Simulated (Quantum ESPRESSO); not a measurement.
# The (110) face of bcc Rb (4-atom slab): surface electronic structure, part 6 of 9

Aim: the bands that angle-resolved photoemission would see on the (110) face of bcc Rb (4-atom slab), and the vacuum level.

Quantum ESPRESSO 7.5; DFT, PBEsol, plane waves, ultrasoft GBRV pseudopotentials, scalar-relativistic (the session's first sound run).

So far, work function, upper face (eV): step 7 (planar potential and vacuum level) 2.28.

## Step 8: Projected DOS and spectra

projwfc.x splits the states by atom and shell, which the spectra need, since each shell has its own cross section.

The input, projwfc.in:

```
&projwfc
  prefix = 'pes'
  outdir = './tmp'
  filpdos = 'pes'
  ngauss = 0
  degauss = 0.01102
  DeltaE = 0.05
  Emin = -29.75
  Emax = 12.25
/
```

The run is started by

```sh
$ OMP_NUM_THREADS=1 mpirun -n 8 projwfc.x -in projwfc.in > projwfc.out
```

Log:

```text
[banner, memory and clock lines left out]
Program PROJWFC v.7.5 starts

          URL

     ./tmp/pes.save/

     IMPORTANT: XC functional enforced from input :
     Exchange-correlation= PBESOL
                           (   1   4  10   8   0   0   0)
     Any further DFT definition will be discarded
     Please, verify this is what you really want

     negative rho (up, down):  2.731E-01 0.000E+00

     Gaussian broadening (read from input): ngauss,degauss=   0    0.011020

     Calling projwave ....
     one sub-group per band group will be used

     linear algebra parallelized on   4 procs

  Problem Sizes
  natomwfc =           40
  nx       =           20
  nbnd     =           36
  nkstot   =          100
  npwx     =         2319
  nkb      =           72

     Atomic states used for projection
     (read from pseudopotential files):

     state #   1: atom   1 (Rb ), wfc  1 (l=0 m= 1)
     state #   2: atom   1 (Rb ), wfc  2 (l=1 m= 1)
     state #   3: atom   1 (Rb ), wfc  2 (l=1 m= 2)
     state #   4: atom   1 (Rb ), wfc  2 (l=1 m= 3)
     state #   5: atom   1 (Rb ), wfc  3 (l=0 m= 1)
     state #   6: atom   1 (Rb ), wfc  4 (l=2 m= 1)
     state #   7: atom   1 (Rb ), wfc  4 (l=2 m= 2)
     state #   8: atom   1 (Rb ), wfc  4 (l=2 m= 3)
     state #   9: atom   1 (Rb ), wfc  4 (l=2 m= 4)
     state #  10: atom   1 (Rb ), wfc  4 (l=2 m= 5)
     state #  11: atom   2 (Rb ), wfc  1 (l=0 m= 1)
     state #  12: atom   2 (Rb ), wfc  2 (l=1 m= 1)
     state #  13: atom   2 (Rb ), wfc  2 (l=1 m= 2)
     state #  14: atom   2 (Rb ), wfc  2 (l=1 m= 3)
     state #  15: atom   2 (Rb ), wfc  3 (l=0 m= 1)
     state #  16: atom   2 (Rb ), wfc  4 (l=2 m= 1)
[...]
state #  33: atom   4 (Rb ), wfc  2 (l=1 m= 2)
     state #  34: atom   4 (Rb ), wfc  2 (l=1 m= 3)
     state #  35: atom   4 (Rb ), wfc  3 (l=0 m= 1)
     state #  36: atom   4 (Rb ), wfc  4 (l=2 m= 1)
     state #  37: atom   4 (Rb ), wfc  4 (l=2 m= 2)
     state #  38: atom   4 (Rb ), wfc  4 (l=2 m= 3)
     state #  39: atom   4 (Rb ), wfc  4 (l=2 m= 4)
     state #  40: atom   4 (Rb ), wfc  4 (l=2 m= 5)

 k =   0.0000000000  0.0000000000  0.0000000000
==== e(   1) =   -28.77985 eV ====
     psi = 0.491*[#   1]+0.491*[#  31]+0.005*[#   6]+0.005*[#  36]+0.001*[#   5]
          +0.001*[#  35]+0.001*[#  15]+0.001*[#  16]+0.001*[#  25]+0.001*[#  26]

    |psi|^2 = 1.000
==== e(   2) =   -28.77985 eV ====
     psi = 0.491*[#   1]+0.491*[#  31]+0.005*[#   6]+0.005*[#  36]+0.001*[#   5]
          +0.001*[#  35]+0.001*[#  16]+0.001*[#  26]
    |psi|^2 = 1.000
==== e(   3) =   -28.57821 eV ====
     psi = 0.493*[#  11]+0.493*[#  21]+0.004*[#  15]+0.004*[#  25]+0.001*[#  16]
          +0.001*[#  26]+0.001*[#   6]+0.001*[#  36]
    |psi|^2 = 1.000
==== e(   4) =   -28.57574 eV ====
     psi = 0.485*[#  11]+0.485*[#  21]+0.011*[#  16]+0.011*[#  26]+0.001*[#  20]
          +0.001*[#  30]+0.001*[#   5]+0.001*[#  35]
    |psi|^2 = 1.000
==== e(   5) =   -12.89291 eV ====
     psi = 0.489*[#   2]+0.489*[#  32]+0.009*[#  12]+0.009*[#  22]
    |psi|^2 = 1.000
==== e(   6) =   -12.89222 eV ====
     psi = 0.490*[#   2]+0.490*[#  32]+0.005*[#  12]+0.005*[#  22]+0.003*[#  15]
          +0.003*[#  25]
    |psi|^2 = 1.000
==== e(   7) =   -12.82636 eV ====
     psi = 0.332*[#   4]+0.332*[#  34]+0.166*[#   3]+0.166*[#  33]
    |psi|^2 = 1.000
==== e(   8) =   -12.82633 eV ====
     psi = 0.332*[#   4]+0.332*[#  34]+0.166*[#   3]+0.166*[#  33]
    |psi|^2 = 1.000
==== e(   9) =   -12.81511 eV ====
     psi = 0.333*[#   3]+0.333*[#  33]+0.167*[#   4]+0.167*[#  34]
    |psi|^2 = 1.000
==== e(  10) =   -12.81511 eV ====
     psi = 0.333*[#   3]+0.333*[#  33]+0.167*[#   4]+0.167*[#  34]
    |psi|^2 = 1.000
==== e(  11) =   -12.69554 eV ====
     psi = 0.485*[#  12]+0.485*[#  22]+0.009*[#   2]+0.009*[#  32]+0.002*[#   5]
          +0.002*[#  15]+0.002*[#  25]+0.002*[#  35]
    |psi|^2 = 1.000
==== e(  12) =   -12.64895 eV ====
     psi = 0.331*[#  14]+0.331*[#  24]+0.166*[#  13]+0.166*[#  23]
    |psi|^2 = 1.000
==== e(  13) =   -12.64219 eV ====
     psi = 0.490*[#  12]+0.490*[#  22]+0.006*[#   2]+0.006*[#  32]+0.001*[#  15]
          +0.001*[#  25]+0.001*[#   5]+0.001*[#  35]
    |psi|^2 = 1.000
==== e(  14) =   -12.63103 eV ====
     psi = 0.331*[#  14]+0.331*[#  24]+0.166*[#  13]+0.166*[#  23]
    |psi|^2 = 1.000
==== e(  15) =   -12.62186 eV ====
     psi = 0.333*[#  13]+0.333*[#  23]+0.167*[#  14]+0.167*[#  24]
    |psi|^2 = 1.000
==== e(  16) =   -12.62183 eV ====
     psi = 0.333*[#  13]+0.333*[#  23]+0.167*[#  14]+0.167*[#  24]
    |psi|^2 = 1.000
[...]
psi = 0.353*[#  15]+0.353*[#  25]+0.138*[#   5]+0.138*[#  35]+0.004*[#  11]
          +0.004*[#  21]+0.002*[#   1]+0.002*[#  31]
[...]
psi = 0.343*[#   5]+0.343*[#  35]+0.139*[#  15]+0.139*[#  25]+0.007*[#   6]
          +0.007*[#  36]+0.003*[#   1]+0.003*[#  31]+0.002*[#  12]+0.002*[#  22]
          +0.002*[#  16]+0.002*[#  26]
[...]
psi = 0.324*[#   5]+0.324*[#  35]+0.127*[#  15]+0.127*[#  25]+0.026*[#   6]
          +0.026*[#  36]+0.012*[#  16]+0.012*[#  26]+0.003*[#  12]+0.003*[#  22]
          +0.001*[#   1]+0.001*[#  31]
[...]
psi = 0.252*[#  15]+0.252*[#  25]+0.106*[#   5]+0.106*[#  35]+0.082*[#  16]
          +0.082*[#  26]+0.022*[#   6]+0.022*[#  36]
[...]
psi = 0.017*[#   6]+0.017*[#  36]+0.002*[#   5]+0.002*[#  35]
[...]
psi = 0.161*[#   6]+0.161*[#  36]+0.156*[#  16]+0.156*[#  26]+0.020*[#  15]
          +0.020*[#  25]+0.015*[#   5]+0.015*[#  35]+0.007*[#  11]+0.007*[#  21]
          +0.004*[#   1]+0.004*[#  31]
[...]
psi = 0.247*[#   6]+0.247*[#  36]+0.039*[#  16]+0.039*[#  26]+0.010*[#   5]
          +0.010*[#  35]+0.003*[#  15]+0.003*[#  25]+0.003*[#   1]+0.003*[#  31]
          +0.002*[#  12]+0.002*[#  22]+0.001*[#  11]+0.001*[#  21]
[...]
psi = 0.078*[#   6]+0.078*[#  36]+0.060*[#  16]+0.060*[#  26]+0.012*[#   5]
          +0.012*[#  35]+0.004*[#  15]+0.004*[#  25]+0.001*[#   1]+0.001*[#  31]

[...]
psi = 0.192*[#  16]+0.192*[#  26]+0.147*[#   6]+0.147*[#  36]+0.018*[#  15]
          +0.018*[#  25]+0.002*[#  11]+0.002*[#  21]+0.002*[#  12]+0.002*[#  22]

[...]
psi = 0.283*[#  19]+0.283*[#  29]+0.157*[#   9]+0.157*[#  39]+0.035*[#  20]
          +0.035*[#  30]+0.020*[#  10]+0.020*[#  40]
[...]
+0.043*[#  40]+0.012*[#  20]+0.012*[#  30]
[...]
+0.035*[#  40]+0.020*[#  20]+0.020*[#  30]
[...]
+0.002*[#  38]
[...]
+0.002*[#  18]+0.002*[#  28]
[...]
+0.002*[#  16]+0.002*[#  26]
[...]
+0.001*[#   8]+0.001*[#  17]+0.001*[#  27]+0.001*[#  38]
[...]
+0.002*[#  17]+0.002*[#  27]
[...]
+0.002*[#  36]
[...]
+0.003*[#  40]
[...]
+0.002*[#   6]+0.002*[#  36]+0.001*[#  15]+0.001*[#  25]
[...]
k =   0.0000000000  0.1515228884  0.0000000000
[...]
+0.001*[#  36]
[...]
+0.001*[#  35]
[...]
+0.002*[#  25]
[...]
+0.001*[#   5]+0.001*[#  35]
[...]
+0.001*[#  19]+0.001*[#  29]
[...]
+0.001*[#  25]+0.001*[#  32]
[...]
+0.001*[#   4]+0.001*[#  34]+0.001*[#   8]+0.001*[#  38]
[...]
+0.001*[#  29]
[...]
+0.001*[#  24]+0.001*[#  31]
[...]
+0.001*[#  31]
[...]
+0.001*[#  32]
[...]
+0.001*[#   2]+0.001*[#  32]
[...]
+0.001*[#  34]
[...]
+0.001*[#  34]
[...]
+0.001*[#  28]+0.001*[#  31]
[...]
+0.002*[#  37]+0.002*[#  40]+0.001*[#  15]+0.001*[#  25]
[...]
+0.001*[#  19]+0.001*[#  29]+0.001*[#  12]+0.001*[#  22]
[...]
+0.001*[#   6]+0.001*[#  15]+0.001*[#  25]+0.001*[#  36]
[...]
k =   0.0000000000  0.2272843325  0.0000000000
[...]
+0.001*[#   8]+0.001*[#  38]
[...]
psi = 0.497*[#   3]+0.497*[#  33]
[...]
psi = 0.498*[#   3]+0.498*[#  33]
[...]
+0.003*[#  19]+0.003*[#  29]+0.001*[#  15]+0.001*[#  25]
[...]
+0.002*[#   4]+0.002*[#  34]+0.001*[#   8]+0.001*[#  38]
[...]
+0.002*[#  14]+0.002*[#  24]+0.002*[#   9]+0.002*[#  39]
[...]
+0.002*[#   2]+0.002*[#  32]
[...]
+0.002*[#  15]+0.002*[#  25]
[...]
+0.001*[#   5]+0.001*[#  35]+0.001*[#  14]+0.001*[#  24]
[...]
+0.003*[#  19]+0.003*[#  29]+0.002*[#  20]+0.002*[#  30]
[...]
+0.003*[#   9]+0.003*[#  39]+0.003*[#   5]+0.003*[#  35]
[...]
k =   0.0000000000  0.3030457767  0.0000000000
[...]
k =   0.0000000000  0.3788072209  0.0000000000
[...]
k =   0.0000000000  0.4545686651  0.0000000000
[...]
k =   0.0000000000 -0.5303301092  0.0000000000
[...]
k =   0.0714285714  0.1010152336  0.0000000000
[...]
psi = 0.492*[#   1]+0.492*[#  31]+0.004*[#   6]+0.004*[#  36]
[...]
psi = 0.492*[#   1]+0.492*[#  31]+0.004*[#   6]+0.004*[#  36]
[...]
k =   0.0714285714  0.1767766778  0.0000000000
[...]
+0.001*[#   4]+0.001*[#  34]
[...]
+0.001*[#   2]+0.001*[#  32]
[...]
+0.002*[#  22]+0.002*[#  35]+0.002*[#   4]+0.002*[#  34]
[...]
+0.
[... cut ...]
19]
[...]
+0.002*[#   8]+0.002*[#  38]
[...]
+0.001*[#  20]+0.001*[#  30]
[...]
+0.001*[#  10]+0.001*[#  40]
[...]
+0.001*[#   9]+0.001*[#  39]
[...]
+0.001*[#   1]+0.001*[#  15]+0.001*[#  25]+0.001*[#  31]
[...]
+0.002*[#  21]+0.002*[#  29]+0.002*[#   8]+0.002*[#  38]
[...]
k =  -0.5000000000 -0.7071066353  0.0000000000
[...]
psi = 0.494*[#   2]+0.494*[#  32]+0.005*[#  12]+0.005*[#  22]
[...]
psi = 0.330*[#  14]+0.330*[#  24]+0.165*[#  13]+0.165*[#  23]
[...]
psi = 0.494*[#  12]+0.494*[#  22]+0.003*[#   2]+0.003*[#  32]
[...]
+0.001*[#   3]+0.001*[#  33]+0.001*[#  14]+0.001*[#  24]
[...]
+0.001*[#  13]+0.001*[#  23]
[...]
+0.013*[#  19]+0.013*[#  29]+0.003*[#  12]+0.003*[#  22]
[...]
+0.001*[#  35]
[...]
+0.006*[#  20]+0.006*[#  30]+0.002*[#   9]+0.002*[#  39]
[...]
+0.002*[#  11]+0.002*[#  21]+0.001*[#  10]+0.001*[#  40]
[...]
+0.003*[#  29]
[...]
psi = 0.001*[#  16]+0.001*[#  26]+0.001*[#   6]+0.001*[#  36]
[...]
psi = 0.021*[#   7]+0.021*[#  37]+0.011*[#   8]+0.011*[#  38]
[...]
+0.005*[#  39]
[...]
k =  -0.5000000000 -0.6313451912  0.0000000000
[...]
+0.001*[#  26]
[...]
+0.001*[#  39]+0.001*[#  17]+0.001*[#  27]
[...]
psi = 0.494*[#   2]+0.494*[#  32]+0.004*[#  12]+0.004*[#  22]
[...]
+0.002*[#  30]
[...]
+0.001*[#  14]+0.001*[#  24]+0.001*[#  40]
[...]
+0.001*[#  28]+0.001*[#  10]+0.001*[#  40]
[...]
+0.001*[#   8]+0.001*[#  38]
[...]
+0.001*[#  27]
[...]
+0.003*[#  22]+0.001*[#  20]+0.001*[#  30]
[...]
+0.112*[#  22]+0.002*[#   2]+0.002*[#  32]
    |psi|^2 = 1.000
==== e(  16) =   -12.63617 eV ====
     psi = 0.490*[#  12]+0.490*[#  22]+0.003*[#   2]+0.003*[#  32]+0.002*[#  14]
          +0.002*[#  24]+0.001*[#  13]+0.001*[#  23]
    |psi|^2 = 1.000
==== e(  17) =     0.51474 eV ====
     psi = 0.126*[#  15]+0.126*[#  25]+0.109*[#  20]+0.109*[#  30]+0.050*[#   5]
[...]
+0.002*[#  11]+0.002*[#  21]+0.001*[#  17]+0.001*[#  27]
    |psi|^2 = 0.912
==== e(  18) =     0.82212 eV ====
     psi = 0.107*[#  10]+0.107*[#  40]+0.095*[#   5]+0.095*[#  35]+0.062*[#  17]
[...]
+0.002*[#  22]+0.001*[#   3]+0.001*[#  33]
    |psi|^2 = 0.924
==== e(  19) =     1.20235 eV ====
     psi = 0.131*[#  10]+0.131*[#  40]+0.106*[#  17]+0.106*[#  27]+0.048*[#  18]
[...]
+0.001*[#  14]+0.001*[#  24]+0.002*[#  36]
    |psi|^2 = 0.830
==== e(  20) =     1.23592 eV ====
     psi = 0.132*[#  20]+0.132*[#  30]+0.045*[#  17]+0.045*[#  27]+0.032*[#   9]
[...]
+0.001*[#  22]
    |psi|^2 = 0.660
==== e(  21) =     1.33766 eV ====
     psi = 0.147*[#  10]+0.147*[#  40]+0.118*[#  17]+0.118*[#  27]+0.061*[#  18]
[...]
+0.006*[#  35]+0.006*[#   6]+0.006*[#  36]+0.002*[#  19]+0.002*[#  29]
          +0.002*[#  13]+0.002*[#  23]+0.001*[#   4]+0.001*[#  34]+0.001*[#  14]
          +0.001*[#  24]
    |psi|^2 = 0.877
==== e(  22) =     1.48952 eV ====
     psi = 0.290*[#  20]+0.290*[#  30]+0.057*[#  10]+0.057*[#  40]+0.051*[#  16]
          +0.051*[#  26]+0.028*[#  19]+0.028*[#  29]+0.027*[#   6]+0.027*[#  36]
          +0.014*[#   9]+0.014*[#  39]+0.005*[#  17]+0.005*[#  27]+0.003*[#  15]
          +0.003*[#  25]+0.002*[#   8]+0.002*[#  18]+0.002*[#  28]+0.002*[#  38]

    |psi|^2 = 0.963
==== e(  23) =     1.51904 eV ====
     psi = 0.161*[#  10]+0.161*[#  40]+0.155*[#  17]+0.155*[#  27]+0.070*[#  20]
          +0.070*[#  30]+0.061*[#  18]+0.061*[#  28]+0.010*[#   7]+0.010*[#  37]
          +0.008*[#   9]+0.008*[#  39]+0.008*[#   5]+0.008*[#  35]+0.005*[#   8]
          +0.005*[#  38]+0.003*[#  15]+0.003*[#  25]+0.003*[#  19]+0.003*[#  29]
```

It took 5 s on 8 MPI ranks of Arm Neoverse N1, shared host; 40 s of CPU time.

Numbers from this step:

```yaml
share_of_occupied_states_in_no_projected_shell: 0.0032 of the occupied states in the window
dos_at_the_fermi_level: 3.804 states/eV/cell
```

The DOS has structure finer than the step of the table below, so its rows give means over 2 eV, whole bins alone (the curve runs from -29.5 to 3.35 eV). Peaks (eV: height): total -29.0: 18.9, -13.1: 56.5, 2.7: 11.5; Rb 4p -13.1: 55.7; Rb 5s -0.2: 2.27; Rb 4d 1.3: 7.41, 1.8: 7.6, 2.6: 8.84; Rb 5p* 0.9: 1.61.

* holds the states left over by the projection beside any projected weight of its own. DOS against E, zero at the Fermi level; means over each step; values in states/eV/cell:

```tsv
E (eV)	total	Rb 4p	Rb 5s	Rb 4d	Rb 5p*	Rb 4s
-28	2.70	7.0e-5	0.0103	0.0481	0	2.64
-26	0	0	0	0	0	0
-24	0	0	0	0	0	0
-22	0	0	0	0	0	0
-20	0	0	0	0	0	0
-18	0	0	0	0	0	0
-16	0	0	0	0	0	0
-14	6.32	6.25	0.0126	0.0669	0	0
-12	5.68	5.60	0.0106	0.0632	0	0
-10	0	0	0	0	0	0
-8	0	0	0	0	0	0
-6	0	0	0	0	0	0
-4	0	0	0	0	0	0
-2	0.576	0	0.544	0.0234	0.00831	0
0	3.74	0	1.68	1.66	0.401	0
2	8.94	0	0.379	7.24	1.32	0
```

Sums over each group's atoms; a table of it gives point samples, which can step over narrow peaks. DOS of the group against E, zero at the Fermi level; 7 of 16 lines; values in states/eV:

```tsv
E (eV)	layer 2: Rb 4p	layer 3: Rb 4p	layer 1: Rb 5s	other layers: Rb 5s	layer 2: Rb 4d	layer 3: Rb 4d	layer 2: Rb 5s
-4	0	0	0	0	0	0	0
-2	0	0	0.0191	0.0191	6.3e-5	6.3e-5	0.0486
0	0	0	0.542	0.542	0.445	0.445	0.506
2	0	0	0.0963	0.0963	1.42	1.42	0.0579
```

This run's widths, added to any smearing of the DOS itself: Gaussian 0.2 eV, Lorentzian 0.2 eV plus 0.05 an eV of depth. Intensity against binding energy, zero at the Fermi level; values in % of the maximum within 13 eV:

```tsv
binding energy (eV)	21.2 eV	100 eV	1486.7 eV	5950 eV	9251.7 eV
-1	2.09	0.305	0.148	0.206	0.256
0	68.3	3.11	0.702	1.40	2.03
1	43.2	4.40	0.936	2.01	2.94
2	5.65	0.923	0.336	0.573	0.775
3	0.867	0.389	0.247	0.307	0.358
4	0.393	0.399	0.289	0.339	0.381
5	0.227	0.461	0.355	0.405	0.447
6	0.149	0.562	0.454	0.506	0.550
7	0.105	0.720	0.607	0.662	0.709
8	0.0781	0.977	0.858	0.918	0.969
9	0.0604	1.44	1.32	1.38	1.44
10	0.0481	2.40	2.29	2.36	2.43
11	0.0393	5.00	5.00	5.09	5.16
12	-	17.0	18.1	18.3	18.4
13	-	100	99.5	99.4	99.4
14	-	21.6	19.4	19.3	19.4
15	-	5.83	5.23	5.33	5.43
16	-	2.83	2.41	2.55	2.68
17	-	1.83	1.42	1.60	1.75
18	-	1.44	0.979	1.19	1.38
19	-	1.29	0.758	1.02	1.24
20	-	1.30	0.648	0.970	1.25
21	-	1.42	0.609	1.02	1.37
22	-	1.68	0.628	1.16	1.62
23	-	2.14	0.714	1.44	2.06
24	-	2.93	0.899	1.94	2.84
25	-	4.40	1.27	2.90	4.29
26	-	7.50	2.10	4.94	7.37
27	-	15.5	4.30	10.3	15.5
28	-	43.8	12.2	29.6	44.5
29	-	99.0	25.5	61.9	93.0
```

Maxima picked by a test of local sharpness, so broad peaks and shoulders can be missing; peaks within 0.45 eV of a curve's cut are left out. Valence peaks, by row:

```tsv
photon energy (eV)	binding energy (eV)	height (% of the maximum within 13 eV)	main shell	its share (%)
21.2	0.1756	100	Rb 4d	69.23
100	28.98	99.46	Rb 4s	99.88
100	13.08	103.1	Rb 4p	99.61
100	0.5256	5.264	Rb 5s	92.81
1487	28.93	25.8	Rb 4s	99.65
1487	13.03	100.5	Rb 4p	99.9
5950	28.93	62.63	Rb 4s	99.85
5950	13.03	100.3	Rb 4p	99.79
9252	28.93	94.07	Rb 4s	99.89
9252	13.03	100.3	Rb 4p	99.68
```

Sums over each group's atoms; left-over states aren't shared out by site. Site centres, by row:

```tsv
group	element	shell	occupied states	centre of occupied part (eV)	centre up to the window's top (eV)
layer 1	Rb	4s	1.964	-29.02	-29.02
layer 1	Rb	5s	0.8358	-1.1	-0.04732
layer 1	Rb	4p	5.936	-13.11	-13.11
layer 1	Rb	4d	0.2118	-7.715	1.662
layer 2	Rb	4s	1.953	-28.82	-28.82
layer 2	Rb	5s	0.7792	-1.351	-0.3064
layer 2	Rb	4p	5.917	-12.91	-12.91
layer 2	Rb	4d	0.3283	-6.587	1.396
layer 3	Rb	4s	1.953	-28.82	-28.82
layer 3	Rb	5s	0.7792	-1.351	-0.3064
layer 3	Rb	4p	5.917	-12.91	-12.91
layer 3	Rb	4d	0.3283	-6.587	1.396
other layers	Rb	4s	1.964	-29.02	-29.02
other layers	Rb	5s	0.8358	-1.1	-0.04732
other layers	Rb	4p	5.936	-13.11	-13.11
other layers	Rb	4d	0.2118	-7.715	1.662
```

The spectra weight each projected shell by its atomic cross section (Dirac–Hartree–Slater) and angular factor, for linear light with the analyser at 0° from the polarisation. Broadening, on top of any smearing of the DOS itself: a Gaussian of 0.2 eV and a Lorentzian of 0.2 eV plus 0.05 times the binding energy (full widths), Fermi edge at 77 K. Each atom is damped by exp[−depth/(λ cos θ)], θ = 60° from the normal, λ from the universal curve. Curves are cut 10 eV under the photon energy, above any shell that the free atom's threshold puts out of reach, or at the lower edge of the window: 11.2 eV at 21.2 eV, 29.5 eV at 100 eV, 29.5 eV at 1486.7 eV, 29.5 eV at 5950 eV and 29.5 eV at 9251.7 eV. A star in tables and legends marks shells that hold the states left over by the projection (0.3 % of the filled ones), a stand-in for orbitals that the files don't project on. Dipole terms alone, which is rough above 3 keV; no background, satellites or final-state effects.

Share of each shell in the spectrum's area (%), by photon energy:

```tsv
shell	21.2 eV	100 eV	1486.7 eV	5950 eV	9251.7 eV
Rb 4s	0.0	52.3	23.5	42.6	52.4
Rb 5s	40.0	2.4	0.8	1.4	1.7
Rb 4p	0.0	45.1	75.7	56.0	45.9
Rb 5p*	4.8	0.0	0.0	0.0	0.0
Rb 4d	55.2	0.1	0.0	0.0	0.0
```

At the Fermi level the DOS is 3.80 states/eV a cell, and on the broadened curves Rb 5s holds 55 % of the total there.

(Continued in part 7 of 9.)

[Logs are printed without paths, hosts, clocks, repeated set-up lines and the standing remarks that a program may print on its own settings, such as how far it seeks lower states.]

[Hosts, paths, dates, database ids (printed as entryN), source tags and the programs' standing remarks are cut or masked in the printed files.]

[Maps of the electrostatic potential energy from the unnamed code leave out the sawtooth potential of an applied field or a dipole correction, so their vacuum need not be flat; work functions include it.]
